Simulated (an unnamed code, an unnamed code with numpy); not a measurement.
# Electron–phonon renormalisation of the gap of FeS2 (Marcasite), part 3 of 5

Aim: by how much do lattice vibrations shift the gap of FeS2 (Marcasite) at 0 K and on heating? The cell was relaxed beforehand at this level; its volume lies 5.5 % under that of the starting entry.

unnamed code; DFT LDA, scalar-relativistic, plane waves, PAW.

So far, highest frequency on the path or at a solved wavevector (cm⁻¹): step 5 (phonons, k-mesh 6×6×8, q mesh 1×1×2) 497.

The database entry behind the starting cell differs from later determinations by our own check (an axis about 0.6 % short against later determinations), so it need not match the best structure at ambient conditions.

### Step 7. Thermal line, sign 1

All modes are displaced at once by their r.m.s. amplitudes at 0 K with random signs.

The input, input.yaml:

```yaml
crystal:
  lattice:
    - [4.3345402611, 0.0, 0.0]
    - [0.0, 5.2942397825, 0.0]
    - [0.0, 0.0, 6.6393265356]
  atoms:
    - { symbol: Fe, position: [-0.0022136881, -0.0023063426, -0.0050450342] }
    - { symbol: Fe, position: [-0.0076267924, 0.0005183674, 0.4951685226] }
    - { symbol: Fe, position: [0.5062888967, 0.5005454671, 0.2510603663] }
    - { symbol: Fe, position: [0.5059997945, 0.5063703417, 0.7529881852] }
    - { symbol: S, position: [0.2018203459, 0.37855734, 0.0080180495] }
    - { symbol: S, position: [0.2022148727, 0.3824410356, 0.5022062046] }
    - { symbol: S, position: [0.2907703618, 0.8827258228, 0.2501691455] }
    - { symbol: S, position: [0.2873306733, 0.8617714885, 0.7530143557] }
    - { symbol: S, position: [0.8098491083, 0.6247029056, 0.0010101334] }
    - { symbol: S, position: [0.7799594567, 0.6252565874, 0.4925562128] }
    - { symbol: S, position: [0.7186912613, 0.1247341056, 0.2441629794] }
    - { symbol: S, position: [0.7050994056, 0.1108785914, 0.7590145857] }
kpoints:
  mp_grid: { grid: [4, 3, 3] }
hamiltonian:
  xc: lda
scf:
  occupations: { method: gaussian, width: 0.01 }
  n_extra_bands: 8
output:
  stress: true
  eigenvalues: true
  eigenstates: { kpoints: [[0.602369789, 1.0, 1.0], [0.0, 0.5, 0.0]] }
```

Command:

```sh
$ dft run input.yaml --threads 16 --pin off --max-ram 61440MiB --backend cuda --events-out ev --progress --plain --runs-dir out
```

Numbers of over 12 decimals in the logs are rounded to 6 here.

Log:

```text
[...]
GPU FFT provider: cuFFT
GPU libraries: cuBLAS 13.8.1, cuFFT 12.4.0, cuSOLVER 12.3.2
[...]
Crystal: 12 atoms, lattice volume = 152.360 Å³
Basis set: ecut = 420 eV, 2969 PW (Γ)
Bands: 64, of which v1, the nominal top of the filled ones, is band 56 counted from 1 (55 counted from 0)
Symmetry: 1 space group operations
[...]
k-points: 19 of 36 (time reversal used)
[...]
GPU buffer pool allocated for 48600 grid points (all kernels)
[...]
SCF iter   1: F=—  HF=-24645.341544 eV  |F-HF|=—  |Δ(HF+E_count)|=         —  Δρ=1.10e-2  dr2=1.00e-1  ethr=1.77e-3  ⟨swp⟩=5.3  Hψ=4412  notcnv=0
[...]
SCF iter   8: F=-24645.310682 eV  HF=-24645.310682 eV  |F-HF|=9.97e-9  |Δ(HF+E_count)|=   1.94e-8  Δρ=2.96e-6  dr2=1.30e-8  ethr=8.93e-11  ⟨swp⟩=8.0  Hψ=5117  notcnv=0
SCF 1 converged in 8 iterations: F = -24645.310682 eV  dr2 = 1.30e-8
[...]
SCF converged after 8 iterations
Free energy (F): -24645.310682 eV
[...]
Internal energy: -24645.310682 eV  (E = F + TS)
E sigma→0 (E₀):  -24645.310682 eV
Fermi energy:    13.976639 eV
[...]
--- Stress (GPa, compression-positive) ---
        1.080910      -0.463741       0.987002
       -0.463741       0.594886       0.408181
        0.987002       0.408181       1.016207
  P = ⅓ Tr σ = 0.8973 GPa (8.973 kbar)
--- Band table (eV; the first three rows and the last of 19) ---
  k-point 0: bands = [... 52 lower, 12.6229, 12.8613, 12.9259, 12.9930, 14.5482, 15.0073, 15.0347, 15.0608, ... 4 higher]
  k-point 1: bands = [... 52 lower, 13.1171, 13.2130, 13.2503, 13.3682, 14.8524, 14.9492, 15.1081, 15.2137, ... 4 higher]
  k-point 2: bands = [... 52 lower, 12.8281, 12.9058, 12.9977, 13.0829, 14.4829, 14.5342, 14.5692, 14.7333, ... 4 higher]
  k-point 18: bands = [... 52 lower, 12.9085, 12.9540, 13.0505, 13.1044, 14.9669, 15.0482, 15.1598, 15.1953, ... 4 higher]
```

Elapsed: 1.6 s, on 1 × NVIDIA GB200 with 16 threads of Arm Neoverse V2, shared host; peak memory 1.1 GiB.

This step gave:

| Item | Value |
| --- | --- |
| free energy | -24645.3107 eV |
| pressure | 0.8973 GPa |
| energy per atom | -2053.7759 eV |

From the run's Fermi level; bands 1 to 56 are filled. Levels at the listed points:

| k1 | k2 | k3 | band 54 (eV) | band 55 (eV) | band 56 (eV) | band 57 (eV) | band 58 (eV) | band 59 (eV) |
| --- | --- | --- | --- | --- | --- | --- | --- | --- |
| 0.6024 | 1 | 1 | -0.9951 | -0.9015 | -0.4763 | 0.9535 | 1.053 | 1.222 |
| 0 | 0.5 | 0 | -1.019 | -0.9052 | -0.8637 | 0.4081 | 0.4454 | 0.5594 |

The run ends at a pressure of 0.90 GPa.

### Step 8. Thermal line, sign -1

The mirror configuration, which cancels the odd orders.

The input, input.yaml:

```yaml
crystal:
  lattice:
    - [4.3345402611, 0.0, 0.0]
    - [0.0, 5.2942397825, 0.0]
    - [0.0, 0.0, 6.6393265356]
  atoms:
    - { symbol: Fe, position: [0.0022136881, 0.0023063426, 0.0050450342] }
    - { symbol: Fe, position: [0.0076267924, -0.0005183674, 0.5048314774] }
    - { symbol: Fe, position: [0.4937111033, 0.4994545329, 0.2489396337] }
    - { symbol: Fe, position: [0.4940002055, 0.4936296583, 0.7470118148] }
    - { symbol: S, position: [0.2137693765, 0.3692787988, -0.0080180495] }
    - { symbol: S, position: [0.2133748497, 0.3653951032, 0.4977937954] }
    - { symbol: S, position: [0.2936399158, 0.865110316, 0.2498308545] }
    - { symbol: S, position: [0.2970796043, 0.8860646503, 0.7469856443] }
    - { symbol: S, position: [0.7745611693, 0.6274609556, -0.0010101334] }
    - { symbol: S, position: [0.8044508209, 0.6269072738, 0.5074437872] }
    - { symbol: S, position: [0.6968984611, 0.1274297556, 0.2558370206] }
    - { symbol: S, position: [0.7104903168, 0.1412852698, 0.7409854143] }
kpoints:
  mp_grid: { grid: [4, 3, 3] }
hamiltonian:
  xc: lda
scf:
  occupations: { method: gaussian, width: 0.01 }
  n_extra_bands: 8
output:
  stress: true
  eigenvalues: true
  eigenstates: { kpoints: [[0.602369789, 1.0, 1.0], [0.0, 0.5, 0.0]] }
```

Log:

```text
[...]
GPU FFT provider: cuFFT
GPU libraries: cuBLAS 13.8.1, cuFFT 12.4.0, cuSOLVER 12.3.2
[...]
Crystal: 12 atoms, lattice volume = 152.360 Å³
Basis set: ecut = 420 eV, 2969 PW (Γ)
Bands: 64, of which v1, the nominal top of the filled ones, is band 56 counted from 1 (55 counted from 0)
Symmetry: 1 space group operations
[...]
k-point 0: bands = [... 52 lower, 12.5578, 12.8732, 12.9565, 13.0165, 14.5213, 14.9540, 15.0654, 15.0856, ... 4 higher]
  k-point 1: bands = [... 52 lower, 13.1198, 13.2429, 13.2963, 13.3843, 14.8172, 14.8602, 15.0417, 15.1098, ... 4 higher]
  k-point 2: bands = [... 52 lower, 12.8016, 12.8915, 13.0342, 13.1290, 14.4594, 14.4919, 14.5367, 14.7095, ... 4 higher]
  k-point 18: bands = [... 52 lower, 12.8333, 12.9499, 13.0292, 13.0925, 14.9595, 15.0410, 15.1369, 15.1739, ... 4 higher]
[key lines of the parts left out:]
SCF converged after 8 iterations
Free energy (F): -24645.324511 eV
Fermi energy:    13.967644 eV
P = ⅓ Tr σ = 0.9546 GPa (9.546 kbar)
```

Run time: 1.6 s. Hardware: 1 × NVIDIA GB200 with 16 threads; peak memory 1.1 GiB.

This step gave:

* free energy: -24645.3245 eV
* pressure: 0.9546 GPa
* energy per atom: -2053.7770 eV

From the run's Fermi level; bands 1 to 56 are filled. Levels at the listed points:

| k1 | k2 | k3 | band 54 (eV) | band 55 (eV) | band 56 (eV) | band 57 (eV) | band 58 (eV) | band 59 (eV) |
| --- | --- | --- | --- | --- | --- | --- | --- | --- |
| 0.6024 | 1 | 1 | -0.9793 | -0.8742 | -0.4046 | 0.9194 | 0.982 | 1.105 |
| 0 | 0.5 | 0 | -0.9637 | -0.9014 | -0.8342 | 0.3937 | 0.4176 | 0.5523 |

The run ends at a pressure of 0.95 GPa.

### Step 9. The gap's renormalisation, supercell 1×1×2, supercell k mesh 4×3×3

Each thermal configuration displaces all atoms of the supercell along all modes at once, with r.m.s. amplitudes and random signs, and is paired with its mirror image. A pair's edges are averaged and taken against the cell at rest. The pairs give the spread. Only the first pair of displaced runs is shown.

This step: DFT LDA, scalar-relativistic, plane waves, PAW (unnamed code with numpy post-processing).

This step gave:

```
gap at rest                : 0.8977 eV
modes left out             : 0
atoms                      : 12
zero point renormalisation : -59.6 meV
Fröhlich term left out     : -24 meV at 0 K: isotropic Froehlich term of the waves longer than the supercell, not in the shifts above
```

Fixed cell; edges from the mean electrostatic potential; means over the degenerate sets; no Froehlich term for waves longer than the supercell; rows above 0 K are left out, by a rule for cells under 30 atoms. Renormalisation, by row:

| T (K) | pairs of lines | gap shift (meV) | standard error (meV) | valence edge (meV) | conduction edge (meV) | potential energy (meV/atom) | harmonic value (meV/atom) | pressure change (GPa) |
| --- | --- | --- | --- | --- | --- | --- | --- | --- |
| 0 | 6 | -59.6 | 5.3 | 37.2 | -22.4 | 30.45 | 30.41 | 0.9 |

### Step 10. Phonons, k-mesh 6×6×9, q mesh 2×2×3

This step: DFT LDA, scalar-relativistic, plane waves, PAW (unnamed code).

System of this step: FeS2 (Marcasite). Symmetry: Pnnm, No. 58, orthorhombic system. Conventional cell: a = 4.335 Å, b = 5.294 Å, c = 3.320 Å, α = 90.00°, β = 90.00°, γ = 90.00°. Nearest to Fe lie 6 S at 2.17 to 2.19 Å. Nearest to S lie 3 Fe at 2.17 to 2.19 Å and 1 S at 2.24 Å. Farther neighbours and most contacts between anions are not listed.

The input, input.yaml:

```yaml
crystal:
  lattice:
    - [4.3345402611, 0.0, 0.0]
    - [0.0, 5.2942397825, 0.0]
    - [0.0, 0.0, 3.3196632678]
  atoms:
    - { symbol: Fe, position: [0.0, 0.0, 0.0] }
    - { symbol: Fe, position: [0.5, 0.5, 0.5] }
    - { symbol: S, position: [0.2077948612, 0.3739180694, 0.0] }
    - { symbol: S, position: [0.2922051388, 0.8739180694, 0.5] }
    - { symbol: S, position: [0.7922051388, 0.6260819306, 0.0] }
    - { symbol: S, position: [0.7077948612, 0.1260819306, 0.5] }
kpoints:
  mp_grid: { grid: [6, 6, 9] }
hamiltonian:
  xc: lda
scf:
  occupations: { method: fixed }
output:
  eigenvalues: true
phonons:
  method: dfpt
  qmesh: [2, 2, 3]
  temperatures: { t_max: 1000, t_step: 50 }
  qpath:
    path:
      - [[0.0, 0.0, 0.0], [0.0, 0.0, 0.5], [0.5, 0.0, 0.5], [0.5, 0.0, 0.0], [0.0, 0.0, 0.0], [0.0, 0.5, 0.0], [0.0, 0.5, 0.5], [0.5, 0.5, 0.5], [0.5, 0.5, 0.0], [0.0, 0.5, 0.0]]
      - [[0.5, 0.0, 0.0], [0.5, 0.5, 0.0]]
      - [[0.0, 0.5, 0.5], [0.0, 0.0, 0.5]]
    npoints: 10
```

Log:

```text
Warning: phonons: the dynamical matrix that this run interpolates holds no multipole term above the dipole-dipole one, and a site of this crystal is no centre of inversion, so its interpolated transverse optical and acoustic branches and sound speeds can stay off near Gamma, and the density of states and the thermodynamics with them. What a run solves at a wave vector of phonons.qpoints, Gamma apart, where the deck admits one, is free of this, and under fd what a larger phonons.supercell samples
[...]
optical modes at Γ + LO–TO along q̂ = [0.0000, 1.0000, 0.0000]:
      ω (cm⁻¹)  modes    IR ((D/Å)²/amu)
[...]
optical modes at Γ + LO–TO along q̂ = [0.0000, 0.0000, 1.0000]:
      ω (cm⁻¹)  modes    IR ((D/Å)²/amu)
[...]
409.98      1             0.0000
        424.06      1            43.2046
        476.94      1            27.7888
        496.72      1             0.0000
--- Phonons (arbitrary-q DFPT): 8 irreducible q on the 2×2×3 mesh ---
[...]
interpolated dispersion: 114 rows × 18 modes
[...]
[key lines of the parts left out:]
SCF converged after 11 iterations
```

Wall time 14 s (1 × NVIDIA GB200 with 16 threads); peak memory 3.1 GiB.

### Step 11. Reference at rest, 72 atoms

System of this step: FeS2 (Marcasite). The cell holds 72 atoms: 24 Fe and 48 S. Cell: a = 8.669 Å, b = 10.588 Å, c = 9.959 Å, α = 90.0°, β = 90.0°, γ = 90.0°. It derives from FeS2, repeated 2×2×3.

The input, input.yaml:

```yaml
crystal:
  lattice:
    - [8.6690805222, 0.0, 0.0]
    - [0.0, 10.588479565, 0.0]
    - [0.0, 0.0, 9.9589898034]
  atoms:
    - { symbol: Fe, position: [0.0, 0.0, 0.0] }
    - { symbol: Fe, position: [0.5, 0.0, 0.0] }
    - { symbol: Fe, position: [0.0, 0.5, 0.0] }
    - { symbol: Fe, position: [0.5, 0.5, 0.0] }
    - { symbol: Fe, position: [0.0, 0.0, 0.3333333333] }
    - { symbol: Fe, position: [0.5, 0.0, 0.3333333333] }
    - { symbol: Fe, position: [0.0, 0.5, 0.3333333333] }
    - { symbol: Fe, position: [0.5, 0.5, 0.3333333333] }
    - { symbol: Fe, position: [0.0, 0.0, 0.6666666667] }
    - { symbol: Fe, position: [0.5, 0.0, 0.6666666667] }
    - { symbol: Fe, position: [0.0, 0.5, 0.6666666667] }
    - { symbol: Fe, position: [0.5, 0.5, 0.6666666667] }
    - { symbol: Fe, position: [0.25, 0.25, 0.1666666667] }
    - { symbol: Fe, position: [0.75, 0.25, 0.1666666667] }
    - { symbol: Fe, position: [0.25, 0.75, 0.1666666667] }
    - { symbol: Fe, position: [0.75, 0.75, 0.1666666667] }
    - { symbol: Fe, position: [0.25, 0.25, 0.5] }
    - { symbol: Fe, position: [0.75, 0.25, 0.5] }
    - { symbol: Fe, position: [0.25, 0.75, 0.5] }
    - { symbol: Fe, position: [0.75, 0.75, 0.5] }
    - { symbol: Fe, position: [0.25, 0.25, 0.8333333333] }
    - { symbol: Fe, position: [0.75, 0.25, 0.8333333333] }
    - { symbol: Fe, position: [0.25, 0.75, 0.8333333333] }
    - { symbol: Fe, position: [0.75, 0.75, 0.8333333333] }
    - { symbol: S, position: [0.1038974306, 0.1869590347, 0.0] }
    - { symbol: S, position: [0.6038974306, 0.1869590347, 0.0] }
    - { symbol: S, position: [0.1038974306, 0.6869590347, 0.0] }
    - { symbol: S, position: [0.6038974306, 0.6869590347, 0.0] }
    - { symbol: S, position: [0.1038974306, 0.1869590347, 0.3333333333] }
    - { symbol: S, position: [0.6038974306, 0.1869590347, 0.3333333333] }
    - { symbol: S, position: [0.1038974306, 0.6869590347, 0.3333333333] }
    - { symbol: S, position: [0.6038974306, 0.6869590347, 0.3333333333] }
    - { symbol: S, position: [0.1038974306, 0.1869590347, 0.6666666667] }
    - { symbol: S, position: [0.6038974306, 0.1869590347, 0.6666666667] }
    - { symbol: S, position: [0.1038974306, 0.6869590347, 0.6666666667] }
    - { symbol: S, position: [0.6038974306, 0.6869590347, 0.6666666667] }
    - { symbol: S, position: [0.1461025694, 0.4369590347, 0.1666666667] }
    - { symbol: S, position: [0.6461025694, 0.4369590347, 0.1666666667] }
    - { symbol: S, position: [0.1461025694, 0.9369590347, 0.1666666667] }
    - { symbol: S, position: [0.6461025694, 0.9369590347, 0.1666666667] }
    - { symbol: S, position: [0.1461025694, 0.4369590347, 0.5] }
    - { symbol: S, position: [0.6461025694, 0.4369590347, 0.5] }
    - { symbol: S, position: [0.1461025694, 0.9369590347, 0.5] }
    - { symbol: S, position: [0.6461025694, 0.9369590347, 0.5] }
    - { symbol: S, position: [0.1461025694, 0.4369590347, 0.8333333333] }
    - { symbol: S, position: [0.6461025694, 0.4369590347, 0.8333333333] }
    - { symbol: S, position: [0.1461025694, 0.9369590347, 0.8333333333] }
    - { symbol: S, position: [0.6461025694, 0.9369590347, 0.8333333333] }
    - { symbol: S, position: [0.3961025694, 0.3130409653, 0.0] }
    - { symbol: S, position: [0.8961025694, 0.3130409653, 0.0] }
    - { symbol: S, position: [0.3961025694, 0.8130409653, 0.0] }
    - { symbol: S, position: [0.8961025694, 0.8130409653, 0.0] }
    - { symbol: S, position: [0.3961025694, 0.3130409653, 0.3333333333] }
    - { symbol: S, position: [0.8961025694, 0.3130409653, 0.3333333333] }
    - { symbol: S, position: [0.3961025694, 0.8130409653, 0.3333333333] }
    - { symbol: S, position: [0.8961025694, 0.8130409653, 0.3333333333] }
    - { symbol: S, position: [0.3961025694, 0.3130409653, 0.6666666667] }
    - { symbol: S, position: [0.8961025694, 0.3130409653, 0.6666666667] }
    - { symbol: S, position: [0.3961025694, 0.8130409653, 0.6666666667] }
    - { symbol: S, position: [0.8961025694, 0.8130409653, 0.6666666667] }
    - { symbol: S, position: [0.3538974306, 0.0630409653, 0.1666666667] }
    - { symbol: S, position: [0.8538974306, 0.0630409653, 0.1666666667] }
    - { symbol: S, position: [0.3538974306, 0.5630409653, 0.1666666667] }
    - { symbol: S, position: [0.8538974306, 0.5630409653, 0.1666666667] }
    - { symbol: S, position: [0.3538974306, 0.0630409653, 0.5] }
    - { symbol: S, position: [0.8538974306, 0.0630409653, 0.5] }
    - { symbol: S, position: [0.3538974306, 0.5630409653, 0.5] }
    - { symbol: S, position: [0.8538974306, 0.5630409653, 0.5] }
    - { symbol: S, position: [0.3538974306, 0.0630409653, 0.8333333333] }
    - { symbol: S, position: [0.8538974306, 0.0630409653, 0.8333333333] }
    - { symbol: S, position: [0.3538974306, 0.5630409653, 0.8333333333] }
    - { symbol: S, position: [0.8538974306, 0.5630409653, 0.8333333333] }
kpoints:
  mp_grid: { grid: [2, 2, 2] }
hamiltonian:
  xc: lda
scf:
  occupations: { method: gaussian, width: 0.01 }
  n_extra_bands: 18
output:
  stress: true
  eigenvalues: true
  eigenstates: { kpoints: [[0.204739578, 1.0, 1.0], [0.0, 0.0, 0.5]] }
```

Log:

```text
[...]
Crystal: 72 atoms, lattice volume = 914.159 Å³
Basis set: ecut = 420 eV, 17923 PW (Γ)
Bands: 354, of which v1, the nominal top of the filled ones, is band 336 counted from 1 (335 counted from 0)
Symmetry: 96 space group operations
[...]
k-points: 8
[...]
SCF iter   1: F=—  HF=-147874.309660 eV  |F-HF|=—  |Δ(HF+E_count)|=         —  Δρ=1.09e-2  dr2=5.74e-1  ethr=1.77e-3  ⟨swp⟩=5.9  Hψ=11628  notcnv=0
[...]
SCF iter   9: F=-147874.127447 eV  HF=-147874.127447 eV  |F-HF|=1.34e-8  |Δ(HF+E_count)|=   4.13e-8  Δρ=1.28e-6  dr2=1.28e-8  ethr=1.49e-11  ⟨swp⟩=5.0  Hψ=11140  notcnv=0
SCF 1 converged in 9 iterations: F = -147874.127447 eV  dr2 = 1.28e-8
[...]
SCF converged after 9 iterations
Free energy (F): -147874.127447 eV
[...]
Internal energy: -147874.127447 eV  (E = F + TS)
E sigma→0 (E₀):  -147874.127447 eV
Fermi energy:    13.913981 eV
[...]
```

The job ended after 2.5 s (1 × NVIDIA GB200 with 16 threads; peak memory 1.5 GiB; 7.4 s of CPU time).

From the run's Fermi level; bands 1 to 336 are filled. Levels at the listed points:

| k1 | k2 | k3 | band 334 (eV) | band 335 (eV) | band 336 (eV) | band 337 (eV) | band 338 (eV) | band 339 (eV) |
| --- | --- | --- | --- | --- | --- | --- | --- | --- |
| 0.2047 | 1 | 1 | -0.6006 | -0.6006 | -0.4094 | 0.7192 | 0.7192 | 0.7192 |
| 0 | 0 | 0.5 | -0.5498 | -0.5498 | -0.5498 | 0.4885 | 0.4885 | 0.6321 |

The run ends at a pressure of 0.00 GPa.

### Step 12. The gap's renormalisation, supercell 2×2×3, supercell k mesh 2×2×2

This step: DFT LDA, scalar-relativistic, plane waves, PAW (unnamed code with numpy post-processing).

[end of part 3 of 5]

[Launcher and loader lines and one remark on files are left out of these logs.]

[Logs are printed without paths, hosts, clocks, repeated set-up lines and the standing remarks that a program may print on its own settings, such as how far it seeks lower states.]

[Hosts, paths, dates, database ids (printed as entryN), source tags and the programs' standing remarks are cut or masked in the printed files.]
